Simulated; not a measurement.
# Charge state −1 of N_S in ZnS (F-43m), part 2 of 2

Wanted: the geometry of N_S at charge −1 in ZnS (F-43m), and the states that it brings. We take a cell of 54 host atoms with 1 S taken out and 1 N put in.

Plane-wave PAW DFT, r2SCAN; relaxation and single points of a defect supercell at fixed charge in a uniform background.

So far: The structure; Relaxation, r2SCAN.

## (3) Single point on the relaxed structure

Level of this step: plane-wave PAW DFT, r2SCAN; single point of a charged defect supercell on the structure relaxed with r2SCAN; PAW set soft_1.

Defect states can disperse in a cell of this size, so the energy is taken again at a 2×2×2 shifted mesh, on the relaxed structure. This run also reports how far each state near the gap is spread.

The sampling is now a 2×2×2 shifted mesh.

qm1.point/input.yaml reads:

```yaml
crystal:
  checkpoint: "../qm1.relax.run"
  host: checkpoint
total_charge: -1
basis:
  ecutwfc: 500
  xc_grid: 2
hamiltonian:
  xc: r2scan
  pseudopotentials: { kind: paw, paw: { folder: soft_1 } }
kpoints:
  mp_grid: { grid: [2, 2, 2], shift: [0.5, 0.5, 0.5] }
scf:
  occupations: { method: fermi_dirac, width: 0.01 }
  max_iter: 60
output:
  forces: true
  eigenvalues: true
  charged_corrections:
    epsilon: 6.09
    static_epsilon: 9.21
    defect_position: [0.25, 0.583333, 0.583333]
  eigenstates: { localisation: true }
  populations: true
  band_densities: [{ bands: [v1, v1] }, { bands: [c1, c1] }]
  write_density: true
  write_potential: true
  volumetric_format: npy
checkpoint:
  read: "../qm1.relax.run"
  write: "../qm1.point.run"
  compress: false
  write_wavefunctions: false
  write_every: 100000
```

On the command line:

```
$ dft run input.yaml --threads 4 --pin off --max-ram 15073MiB --backend cpu --events-out ev --progress --plain --runs-dir out
```

Numbers of over 12 decimals in the logs are rounded to 6 here.

The program printed:

```text
[...]
Warning: at least one further symmetry operation maps every atom of the structure, as the run holds it, onto an atom to within 2.30e-5 (fractional), and is not used: no operation is sought that the atoms, as the run holds them, miss by more than 2.00e-5, [...]
crystal.checkpoint: the structure is that of <dir>, a `relax` run, at its step 7: its result, under r2scan at a charge of -1 e; 54 atoms read, 0 with a starting moment; crystal.structure_sha256 for this input is
[...]
Crystal: 54 atoms, lattice volume = 1057.178 Å³
Basis set: ecut = 500 eV, 26813 PW (Γ), exchange–correlation on 180×180×180 points (8 copies of the dense FFT grid, shifted against one another)
Bands: 297, of which v1, the nominal top of the filled ones, is band 243 counted from 1 (242 counted from 0)
Symmetry: 1 space group operations
[...]
k-points: 4 of 8 (time reversal used)
[...]
Stability of the state it starts from, as read at its close in the unpolarized treatment: not read negative (Ritz values of 1 − χ₀K, real part plus size of imaginary part, from 1.1 to 1.9, by its mixing steps under no symmetry)
[...]
SCF iter   8: F=-113773.131653 eV  HF=-113773.131653 eV  |F-HF|=6.81e-9  |Δ(HF+E_count)|=   7.01e-8  Δρ=1.57e-6  dr2=1.74e-8  dr2_τ=5.65e-10  ethr=2.06e-11  ⟨swp⟩=18.2  Hψ=11843  notcnv=0
SCF 1 converged in 8 iterations: F = -113773.131653 eV  dr2 = 1.74e-8
[...]
SCF converged after 8 iterations
Free energy (F): -113773.131653 eV
[...]
Internal energy: -113773.131653 eV  (E = F + TS)
E sigma→0 (E₀):  -113773.131653 eV
Fermi energy:    6.961617 eV
[...]
--- Forces (eV/Å), atoms counted from 1 ---
  atom   1  Zn     0.02702253     0.02562270     0.02551063
  atom   2  S     -0.02819036    -0.02477435    -0.02553104
  [... 1 atom left out ...]
  atom   4  S     -0.03330045    -0.02943606    -0.03328278
  [... 1 atom left out ...]
  atom   6  S     -0.03958092    -0.02845478    -0.01132115
  [... 1 atom left out ...]
  atom   8  S     -0.03226564    -0.03190395    -0.02995915
  [... 1 atom left out ...]
  atom  10  N     -0.00302505    -0.00466929    -0.00293153
  [... 6 atoms left out ...]
  atom  17  Zn     0.04542950     0.01095119     0.01062157
  [... 11 atoms left out ...]
  atom  29  Zn     0.01108256     0.04536724     0.01068318
  [... 3 atoms left out ...]
  atom  33  Zn     0.01063333     0.01090483     0.04574694
  [... 1 atom left out ...]
  atom  35  Zn     0.03464954     0.03467813     0.03467051
  [... 10 atoms left out ...]
  atom  46  S     -0.02989850    -0.03216583    -0.03257120
  [... 1 atom left out ...]
  atom  48  S     -0.02959021    -0.03914693    -0.01061592
  [... 6 atoms left out ...]
  max |Σ_I F_I| component: 9.44e-4 eV/Å
--- Charged-cell corrections in eV (Makov–Payne, q = -1.000 e, ε = 6.090 of the electrons, 9.210 with the ions) ---
[...]
E_corr1          = +0.335193  (monopole, q²α_M/2εL)
  F Makov-Payne    = n/a  (the rows are of the electrons' constant alone; dft place-levels tells what screens the charge)
[...]
--- Band table (eV) ---
[...]
[... further k-points left out ...]
--- Löwdin populations: 54 sites ---
  site symbol       q [e]
     0     Zn     10.6800
     1      S      7.1423
  [... 1 atom left out ...]
     3      S      7.1447
  [... 1 atom left out ...]
     5      S      7.1454
  [... 1 atom left out ...]
     7      S      7.1447
  [... 1 atom left out ...]
     9      N      6.6850
  [... 6 atoms left out ...]
    16     Zn     10.6759
  [... 11 atoms left out ...]
    28     Zn     10.6759
  [... 3 atoms left out ...]
    32     Zn     10.6759
  [... 1 atom left out ...]
    34     Zn     10.6770
  [... 10 atoms left out ...]
    45      S      7.1447
  [... 1 atom left out ...]
    47      S      7.1454
  [... 6 atoms left out ...]
  spilling = 0.010599 (of n_electrons = 486.000000)
--- Band densities, each state counted as filled ---
  window                                       electrons  max residual (eV)  cut levels
  bands: [v1, v1]                               2.000000             1.7e-9           1
  bands: [c1, c1]                               2.000000             2.2e-4           0
```

Elapsed: 3.3 min, on 4 threads of Arm Neoverse V2, shared host; peak memory 7.1 GiB; 12 min of CPU time.

In the SCF lines HF is the Harris–Foulkes energy and dr2 the Hartree energy of the density residual, in eV; the loop may stop once dr2 is under the threshold and the program's other checks hold. Hψ counts applications of the Hamiltonian.

Under r2SCAN at a 2×2×2 shifted mesh the largest force component on this structure is 0.05 eV/Å.

States next to the filling edge at the first k-point, on the run's own zero (eigenstates.tsv). The participation number counts the atoms that a state is spread over, of 54; bands count from 0.

```csv
spin,band,energy (eV),occupation,participation,largest share on,share
both,237,4.882,2.00,32.6,N10,0.08
both,238,5.012,2.00,17.7,N10,0.18
both,239,5.067,2.00,34.6,N10,0.09
both,240,5.067,2.00,34.6,N10,0.09
both,241,5.473,2.00,32.4,N10,0.09
both,242,5.473,2.00,32.4,N10,0.09
both,243,8.443,0.00,45.0,N10,0.04
both,244,9.234,0.00,45.6,Zn17,0.04
both,245,9.423,0.00,41.4,Zn9,0.04
both,246,9.594,0.00,37.3,Zn35,0.06
both,247,9.681,0.00,50.4,Zn9,0.03
```

Under r2SCAN at the first k-point of a 2×2×2 shifted mesh, the highest filled state is spread over 32 of 54 atoms, and the lowest empty one, 2.97 eV above it, is spread over 45 of 54 atoms.

Löwdin populations of the atoms near the centre, and their excess over far atoms of the same element, which can also hold differences between inequivalent host sites (the log counts sites from 0):

```csv
atom,distance from the centre (Å),electrons,excess
N10,0.01,6.685,-
Zn17,1.96,10.676,-0.005
Zn29,1.96,10.676,-0.006
Zn35,1.96,10.677,-0.004
Zn33,1.96,10.676,-0.005
S46,3.75,7.145,0.000
S4,3.75,7.145,0.000
S8,3.75,7.145,0.000
```

Smooth density of the highest filled band in the ac plane at fractional y = 0.583, through the centre, with atoms of S and N within 0.45 Å of it.

Ten steps, logarithmic in the rise over the least value, from '_' (0.00 Å⁻³) to '@' (0.14 Å⁻³), each cell a mean:
```
______..::==++++--..________..--====--..________..::==++**==::..
..______..--====::....________..----::..::..______..--====--::::
==::________..::--++==::..______......--==--..______....::--++++
++--..________::==++++==::__________..--====::..________..==++**
==::..________..::--==--::____________..::::::..__________::--==
....______________......__________________..________________....
__::::::::--::..____________........______________........______
__::----==++**++::__::::____::--====::______..__..::--==--::____
__..::--==**%%@@**--....____::==++++--....________::--++++--..__
..__..::--++%%@@%%##==..____..--++++::::--::..____..::====....::
--..____..::==**@@@@##==::____..::::..==++==::..______....::==++
==::..______..--**%%##++--..________..==++==--..__________::==++
::::__________..--==++==--..__________::----::..____________::--
..______________..::----::..____________......__________________
________......____..----::....::::..______________........______
______..::--==--..__________::==++==--..__________::--==--::____
________::==++==--..________::==****==::..________::==++++--..__
..______..::----..::::..____..--++++::::--::..____..::====..::::
--..________....--====::..____..::::::++**++--..______....::==++
==::..________..--====--::________..::==++++--::________..::==++
--::..__________..::--::..__________..::------..__________..::--
..________________......________________......__________________
________..::::..______..______......________..____..::::..______
______..::====--::____....__..::----::______..__..::======::..__
```
Columns run along a (11.4 Å), rows up along c (11.4 Å). Atoms in or near the plane, at fractional coordinates: S at (0.25, 0.25), N at (0.25, 0.58), S at (0.25, 0.91), S at (0.58, 0.25), S at (0.58, 0.58), S at (0.58, 0.92), S at (0.92, 0.25), S at (0.92, 0.58), S at (0.92, 0.91).

Smooth density of the lowest empty band in the ac plane at fractional y = 0.583, through the centre, with atoms of S and N within 0.45 Å of it.

Ten steps, logarithmic in the rise over the least value, from '0' (0.00 Å⁻³) to '9' (0.10 Å⁻³), each cell a mean:
```
11110244432333202443113332244431
11110244443122102333311221134344
31111134455300001333431110024445
31122213455310000123321000002444
22233333222100000001111000000011
34443334443210000012232210000012
44444333454442001002344321000023
44443123344443113421344442134312
34453368744454314554234443245542
23453279984344324544433443244444
32344248996234422444432333224445
31233323564123332133332222212344
11123333333333332110001111111101
11112234454444322111111111111111
22211122444444321111122210000112
22210233233444312321112210012111
12210345431233214544101210133321
11110244454111014543411110133233
20011134455300002444431111013333
10011123344210000133432211101233
00011223332100000001233222110011
11111223444321100012334432211111
22111123444443100012344443211112
22210123334443202221234443232101
```
Columns run along a (11.4 Å), rows up along c (11.4 Å). Atoms in or near the plane, at fractional coordinates: S at (0.25, 0.25), N at (0.25, 0.58), S at (0.25, 0.91), S at (0.58, 0.25), S at (0.58, 0.58), S at (0.58, 0.92), S at (0.92, 0.25), S at (0.92, 0.58), S at (0.92, 0.91).

Electrostatic potential energy in the ac plane at fractional y = 0.583, through the centre, with atoms of S and N within 0.45 Å of it. With pseudopotentials it is smooth inside the atoms' cores, unlike the true potential.

Values in eV, 13 rows by 16 columns, each cell a mean:
```
  2   3   1 -29 -21   2   3   5 -22 -27  -5   2   5  -8 -30 -13
  1   9   8 -14 -30  -9   9   9  -3 -26 -21   7  10   5 -21 -30
  5   9  10   9   3   4  10  11  10   6   3   8  10  10   8   3
-10  -5   9   9   0 -12   4   9   8   7  -4  -6   7   9   9   6
 -5 -17   2  -9  -5 -14  -8   5 -18 -16   0  -5   3  -6 -22  -5
  2   7   8 -15 -31   3   7   7 -15 -30 -18   7   8   1 -27 -31
  4  10  10   9   1   5  10  10   8  -2  -3   8  10  10   4  -6
 -3   7  10   9  -1 -21  -2   9  10   7  -1   0   9  10   9   3
-10  -2   3 -10  -2  -4  -3   5  -8  -5  -1 -11   3  -1  -8   2
  4   7   4 -28 -30  -3   9   7 -22 -30 -12   6   7  -7 -31 -24
  3  10  10   1 -17  -5   9  10   5 -15 -11   8  10   8  -8 -19
  4   9  10  10   6   2   8  10  10   8   3   6  10  10   9   4
-14   0   7   5   5 -10  -6   7   4   5  -3 -12   5   6   5   2
```
Columns run along a (11.4 Å; values clipped at the 3rd and 97th percentile), rows up along c (11.4 Å). Atoms in or near the plane, at fractional coordinates: S at (0.25, 0.25), N at (0.25, 0.58), S at (0.25, 0.91), S at (0.58, 0.25), S at (0.58, 0.58), S at (0.58, 0.92), S at (0.92, 0.25), S at (0.92, 0.58), S at (0.92, 0.91).

From the caveats of place-levels on the r2SCAN run of this state at a 2×2×2 shifted mesh, each cut to its opening words:

- charge −1: it parts from the run at its places by a charge that spreads by about 2.8 Å along one vector (1.6 Å or more is wide), by its potential at epsilon 6.09, taken [...]

## (4) Outcome

```json
{
  "charge": "−1",
  "total moment": "none, the run has no spin polarisation",
  "energy gained in the first finished relaxation of this state as set up": "2.67 eV, from the randomly displaced start",
  "largest displacement from the ideal sites": "0.38 Å",
  "neighbours of N10": "Zn 1.96, Zn 1.96, Zn 1.96, Zn 1.96, S 3.75, S 3.75, S 3.75, S 3.76, S 3.76, S 3.76, S 3.76, S 3.76, S 3.77, S 3.77 Å",
  "move of N10 off its site": "0.00 Å",
  "highest filled state at the first k-point": "spread over 32 of 54 atoms",
  "lowest empty state at the first k-point": "2.97 eV above it, spread over 45 of 54 atoms"
}
```

In words: At charge −1 the cell relaxes by 2.67 eV from its start (a figure that depends in part on that start) in its first finished relaxation; after the last one (r2SCAN) atoms stand up to 0.38 Å from the ideal sites; at the first k-point the highest filled state is spread over 32 of 54 atoms and the lowest empty one lies 2.97 eV above it. place-levels (r2SCAN) holds charge −1 at 0 μB, and puts (0/−1) at 0.11 eV above the valence top, with a gap of 2.70 eV. The energy fell by 2.669 eV from the randomly displaced start; against the sites as typed, Zn35 ends farthest off, by 0.38 Å, once the mean shift is taken out. Against a neutral run at the same places, place-levels reads the difference in charge as wide (2.85 Å where it is widest against the cell, wide from 1.62 Å); the carrier so read can be that of either run. Keep in mind: r2SCAN makes the gap too small and tends to spread out bound carriers.

[Logs are printed without paths, hosts, clocks, repeated set-up lines and the standing remarks that a program may print on its own settings, such as how far it seeks lower states.]

[Hosts, paths, dates, database ids (printed as entryN), source tags and the programs' standing remarks are cut or masked in the printed files.]

[A defect's name tells the site on which it was built; relaxed atoms can leave that site.]

[For some hosts the program warned that the k-mesh of the response run may be too coarse for force constants and the static dielectric constant; such warnings are not shown here.]
